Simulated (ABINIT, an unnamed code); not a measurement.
## A GW chain in ABINIT: BaSnF6 (R-3)

Aim: the G0W0 gap of BaSnF6 (R-3) on PBEsol, step by step.

Calculated with ABINIT 10.8.3; PBEsol and many-body steps on it, plane waves.

## Step 1: Set-up

Symmetry: R-3, No. 148, trigonal system. Conventional cell: a = 7.403 Å, b = 7.403 Å, c = 7.406 Å, α = 90.00°, β = 90.00°, γ = 120.00°. Ba has 12 F at 2.80 to 2.93 Å nearest. Nearest to Sn lie 6 F at 1.98 Å. F has 1 Sn at 1.98 Å and 2 Ba at 2.80 to 2.93 Å nearest. Farther neighbours and most contacts between anions are not listed.

The cell and positions are those that the Materials Project relaxed with its own functionals (PBE, PBE+U or r2SCAN), kept fixed. Spin-orbit coupling is left out unless a step names it.

## Step 2: Ground state

This step: ABINIT 10.8.3; DFT, PBEsol, plane waves, norm-conserving pseudopotentials.

The ground-state density comes first.

The input, run.abi:

```
acell 3*1.0 Angstrom
rprim 
  3.701286472037 2.136938740979 2.468737320700
  -3.701286472037 2.136938740979 2.468737320700
  0.000000000000 -4.273877481957 2.468737320700
ntypat 3
znucl 56 50 9
natom 8
typat 1 2 3 3 3 3 3 3
xred 
  0.000000000000 0.000000000000 0.000000000000
  0.500000000000 0.500000000000 0.500000000000
  0.270237980000 0.163880790000 0.569378450000
  0.569378450000 0.270237980000 0.163880790000
  0.836119210000 0.430621550000 0.729762020000
  0.430621550000 0.729762020000 0.836119210000
  0.729762020000 0.836119210000 0.430621550000
  0.163880790000 0.569378450000 0.270237980000
pp_dirpath "pseudos"
pseudos "Ba.upf, Sn.upf, F.upf"
ecut 36
ngkpt 4 4 4
nshiftk 1
shiftk 0 0 0
kptopt 1
chksymbreak 0
nband 41
occopt 1
tolvrs 1e-10
nstep 60
prtwf 0
optforces 0
optstress 0
indata_prefix "in"
outdata_prefix "out"
tmpdata_prefix "tmp"
```

Started as:

```bash
OMP_NUM_THREADS=1 mpirun -n 4 abinit run.abi > log
```

Numbers of over 12 decimals in the logs are rounded to 6 here.

Log:

```text
.Version 10.8.3 of ABINIT. v10.8.2 released Aug 2026.

 Symmetries : space group R-3 (#148); Bravais hR (rhombohedral)
================================================================================
 Values of the parameters that define the memory need of the present run
     intxc =       0    ionmov =       0      iscf =       7    lmnmax =       6
     lnmax =       6     mgfft =      54  mpssoang =       3    mqgrid =    3001
     natom =       8  nloc_mem =       1    nspden =       1   nspinor =       1
    nsppol =       1      nsym =       6    n1xccc =    2501    ntypat =       3
    occopt =       1   xclevel =       2
-    mband =          41        mffmem =           1         mkmem =           4
       mpw =        8174          nfft =      157464          nkpt =          14
================================================================================
  Rough estimation (10% accuracy) of disk space for files :
================================================================================

--------------------------------------------------------------------------------
------------- Echo of variables that govern the present computation ------------
--------------------------------------------------------------------------------
 -outvars: echo values of preprocessed input variables --------
            acell      1.8897261259E+00  1.8897261259E+00  1.8897261259E+00 Bohr

      chksymbreak           0
             ecut      3.60000000E+01 Hartree
-          fftalg         312

              ixc     -116133
              kpt      0.00000000E+00  0.00000000E+00  0.00000000E+00
                       2.50000000E-01  0.00000000E+00  0.00000000E+00
                       5.00000000E-01  0.00000000E+00  0.00000000E+00
                       2.50000000E-01  2.50000000E-01  0.00000000E+00
                       5.00000000E-01  2.50000000E-01  0.00000000E+00
                      -2.50000000E-01  2.50000000E-01  0.00000000E+00
                       2.50000000E-01  5.00000000E-01  0.00000000E+00
                       5.00000000E-01  5.00000000E-01  0.00000000E+00
                       2.50000000E-01  2.50000000E-01  2.50000000E-01
                       5.00000000E-01  2.50000000E-01  2.50000000E-01
                      -2.50000000E-01  2.50000000E-01  2.50000000E-01
[...]
kptrlatt        4    0    0      0    4    0      0    0    4
          kptrlen      3.73081467E+01
P           mkmem           4
            natom           8
            nband          41
            ngfft          54      54      54
             nkpt          14
            nstep          60
             nsym           6
           ntypat           3
              occ      2.000000  2.000000  2.000000  2.000000  2.000000  2.000000
                       2.000000  2.000000  2.000000  2.000000  2.000000  2.000000
                       2.000000  2.000000  2.000000  2.000000  2.000000  2.000000
                       2.000000  2.000000  2.000000  2.000000  2.000000  2.000000
                       2.000000  2.000000  2.000000  2.000000  2.000000  2.000000
                       2.000000  2.000000  2.000000  0.000000  0.000000  0.000000
                       0.000000  0.000000  0.000000  0.000000  0.000000
        optforces           0
        optstress           0
            prtwf           0
            rprim      3.7012864720E+00  2.1369387410E+00  2.4687373207E+00
[...]
spgroup         148

           tolvrs      1.00000000E-10

             xred      0.0000000000E+00  0.0000000000E+00  0.0000000000E+00
[...]
znucl       56.00000   50.00000    9.00000

================================================================================

 chkinp: Checking input parameters for consistency.

================================================================================
== DATASET  1 ==================================================================
-   mpi_nproc: 4, omp_nthreads: 1 (-1 if OMP is not activated)

--- !DatasetInfo
iteration_state: {dtset: 1, }
dimensions: {natom: 8, nkpt: 14, mband: 41, nsppol: 1, nspinor: 1, nspden: 1, mpw: 8174, }
cutoff_energies: {ecut:  36.0, pawecutdg:  -1.0, }
electrons: {nelect:   6.60000000E+01, charge:   0.00000000E+00, occopt:   1.00000000E+00, tsmear:   1.00000000E-02, }

 Real(R)+Recip(G) space primitive vectors, cartesian coordinates (Bohr,Bohr^-1):
 R(1)=  6.9944177  4.0382290  4.6652374  G(1)=  0.0714856  0.0412722  0.0714505
 R(2)= -6.9944177  4.0382290  4.6652374  G(2)= -0.0714856  0.0412722  0.0714505
 R(3)=  0.0000000 -8.0764579  4.6652374  G(3)=  0.0000000 -0.0825444  0.0714505
 Unit cell volume ucvol=  7.9061947E+02 bohr^3
 Angles (23,13,12)=  9.71647875E+01  9.71647875E+01  9.71647875E+01 degrees

 getcut: wavevector=  0.0000  0.0000  0.0000  ngfft=  54  54  54
         ecut(hartree)=     36.000   => boxcut(ratio)=   2.14402

--- Pseudopotential description ------------------------------------------------
- Ba Generated using ONCVPSP code by D. R. Hamann
- 56.00000  10.00000  180301                  znucl, zion, pspdat
12 -116133 2 -1 1936                          pspcod,pspxc,lmax,lloc,mmax
     nproj     2     2     2
  pspatm : epsatm=   26.37418133
         --- l  ekb(1:nproj) -->
[...]
pspatm: atomic psp has been read  and splines computed

[...]
pspatm : epsatm=   32.44585810
         --- l  ekb(1:nproj) -->
[...]
pspatm: atomic psp has been read  and splines computed

- F Generated using ONCVPSP code by D. R. Hamann
-  9.00000   7.00000  180301                  znucl, zion, pspdat
12 -116133 2 -1 832                           pspcod,pspxc,lmax,lloc,mmax
     nproj     2     2     1
  pspatm : epsatm=    4.89824381
         --- l  ekb(1:nproj) -->
[...]
2   -2.394754
 pspatm: atomic psp has been read  and splines computed

   5.82182715E+03                                ecore*ucvol(ha*bohr**3)
--------------------------------------------------------------------------------

_setup2: Arith. and geom. avg. npw (full set) are    8157.328    8157.322

================================================================================

--- !BeginCycle
iteration_state: {dtset: 1, }
solver: {iscf: 7, nstep: 60, nline: 4, wfoptalg: 0, }
tolerances: {tolvrs: 1.00E-10, }

     iter   Etot(hartree)      deltaE(h)  residm     vres2
 ETOT  1  -253.84509927410    -2.538E+02 2.047E-01 8.407E+02
 ETOT  2  -254.29123146530    -4.461E-01 1.008E-02 3.901E+02
 ETOT  3  -254.45474394867    -1.635E-01 1.112E-02 3.230E+01
 ETOT  4  -254.46260130912    -7.857E-03 4.259E-03 6.895E-01
 ETOT  5  -254.46274996079    -1.487E-04 9.897E-04 4.700E-02
 ETOT  6  -254.46275901574    -9.055E-06 5.432E-04 1.814E-03
 ETOT  7  -254.46275906507    -4.933E-08 2.978E-04 1.989E-04
 ETOT  8  -254.46275908587    -2.080E-08 2.151E-04 1.290E-05
 ETOT  9  -254.46275908695    -1.077E-09 2.032E-04 1.925E-07
 ETOT 10  -254.46275908695    -4.064E-12 1.671E-04 4.122E-09
 ETOT 11  -254.46275908696    -2.331E-12 1.502E-04 9.369E-11

 At SCF step   11       vres2   =  9.37E-11 < tolvrs=  1.00E-10 =>converged.

--- !ResultsGS
iteration_state: {dtset: 1, }
comment   : Summary of ground state results
lattice_vectors:
- [  6.9944177,   4.0382290,   4.6652374, ]
- [ -6.9944177,   4.0382290,   4.6652374, ]
- [  0.0000000,  -8.0764579,   4.6652374, ]
lattice_lengths: [   9.32704,    9.32704,    9.32704, ]
lattice_angles: [ 97.165,  97.165,  97.165, ] # degrees, (23, 13, 12)
lattice_volume:   7.9061947E+02
convergence: {deltae: -2.331E-12, res2:  9.369E-11, residm:  1.502E-04, diffor:  0.000E+00, }
etotal    :  -2.54462759E+02
entropy   :   0.00000000E+00
fermie    :   1.18866579E-02
cartesian_stress_tensor: null
pressure_GPa: null
xred      :
- [  0.0000E+00,   0.0000E+00,   0.0000E+00, Ba]
- [  5.0000E-01,   5.0000E-01,   5.0000E-01, Sn]
- [  2.7024E-01,   1.6388E-01,   5.6938E-01,  F]
- [  5.6938E-01,   2.7024E-01,   1.6388E-01,  F]
- [  8.3612E-01,   4.3062E-01,   7.2976E-01,  F]
- [  4.3062E-01,   7.2976E-01,   8.3612E-01,  F]
- [  7.2976E-01,   8.3612E-01,   4.3062E-01,  F]
- [  1.6388E-01,   5.6938E-01,   2.7024E-01,  F]
cartesian_forces: null
force_length_stats: {min: null, max: null, mean: null, }

 Integrated electronic density in atomic spheres:
 ------------------------------------------------
 Atom  Sphere_radius  Integrated_density
[...]
================================================================================

 ----iterations are completed or convergence reached----

 Mean square residual over all n,k,spin=   52.413E-08; max=  15.018E-05
 reduced coordinates (array xred) for    8 atoms
[...]
0.569378450000      0.270237980000      0.163880790000
       0.836119210000      0.430621550000      0.729762020000
       0.430621550000      0.729762020000      0.836119210000
       0.729762020000      0.836119210000      0.430621550000
       0.163880790000      0.569378450000      0.270237980000
 rms dE/dt=  0.0000E+00; max dE/dt=  0.0000E+00; dE/dt below (all hartree)
    1       0.000000000000      0.000000000000      0.000000000000
    2       0.000000000000      0.000000000000      0.000000000000
    3       0.000000000000      0.000000000000      0.000000000000
    4       0.000000000000      0.000000000000      0.000000000000
    5       0.000000000000      0.000000000000      0.000000000000
    6       0.000000000000      0.000000000000      0.000000000000
    7       0.000000000000      0.000000000000      0.000000000000
    8       0.000000000000      0.000000000000      0.000000000000

 cartesian coordinates (angstrom) at end:
    1      0.000000     0.000000     0.000000
    2      0.000000     5e-13     3.703106
    3      0.393658    -1.505769     2.477371
    4      1.107205     1.093802     2.477371
    5      1.500863    -0.411966     4.928841
    6     -1.107205    -1.093802     4.928841
    7     -0.393658     1.505769     4.928841
    8     -1.500863     0.411966     2.477371
 length scales=  1.889726125908  1.889726125908  1.889726125908 bohr
              =  1.000000000000  1.000000000000  1.000000000000 angstroms
 prteigrs : about to open file out_EIG
 Fermi (or HOMO) energy (hartree) =   0.01189   Average Vxc (hartree)=  -0.37020
 Eigenvalues (hartree) for nkpt=  14  k points:
 kpt#   1, nband= 41, wtk=  0.01563, kpt=  0.0000  0.0000  0.0000 (reduced coord)
  -0.83446   -0.74716   -0.74716   -0.73661   -0.71361   -0.71047   -0.71047   -0.65579
  -0.65559   -0.65559   -0.61289   -0.61289   -0.28776   -0.28760   -0.28760   -0.18541
  -0.09586   -0.08033   -0.08033   -0.05794   -0.05794   -0.04289   -0.03053   -0.03053
  -0.02123   -0.02123   -0.01652   -0.01245   -0.01245   -0.00963    0.00888    0.00888
   0.01145    0.20651    0.37161    0.37161    0.39358    0.39895    0.39895    0.42601
   0.42782
 prteigrs : prtvol=0 or 1, do not print more k-points.

--- !EnergyTerms
iteration_state     : {dtset: 1, }
comment             : Components of total free energy in Hartree
kinetic             :  1.51035437943717E+02
hartree             :  7.41193593186182E+01
xc                  : -6.11474224225362E+01
Ewald energy        : -1.61414227303062E+02
psp_core            :  7.36362731299270E+00
local_psp           : -2.29379251728315E+02
non_local_psp       : -3.50402822083707E+01
total_energy        : -2.54462759086955E+02
total_energy_eV     : -6.92428442273315E+03
band_energy         : -1.99582977616365E+01

== END DATASET(S) ==============================================================
================================================================================

 -outvars: echo values of variables after computation  --------
           etotal     -2.5446275909E+02
            nband          41
             nkpt          14
          spgroup         148
 [... the other variables as echoed above ...]

 Calculation completed.
```

Wall time 66 s (4 MPI ranks of Arm Neoverse V2, shared host); peak memory 0.45 GiB; 4.4 min of CPU time.

This step gave:

```yaml
total_energy: -6924.2844 eV
gap: 5.296 eV
k_of_the_valence_top: 0.5, 0, 0
k_of_the_conduction_bottom: 0, 0, 0
least_direct_gap: 5.308 eV
```

The gap is indirect, with the least direct gap 0.012 eV higher.

(Part 1 of 3 ends here.)

[Paths, hosts, dates, memory and timing lines, banners, echoed tables and standing remarks are left out of the program output.]

[Logs are printed without paths, hosts, clocks, repeated set-up lines and the standing remarks that a program may print on its own settings, such as how far it seeks lower states.]

[Runs of the session that timed out or met a known fault of the program may be left out.]

[Hosts, paths, dates, database ids (printed as entryN), source tags and the programs' standing remarks are cut or masked in the printed files.]

[G0W0 gaps are taken among the corrected bands and points alone; a level outside them can change the order at an edge.]

[Where the unnamed code stands beside ABINIT at settings called matched, ABINIT's density can come from a denser mesh and the files from another edition; pairs whose starting gaps differed by over 0.03 eV were left out, so agreement reads better than it is.]
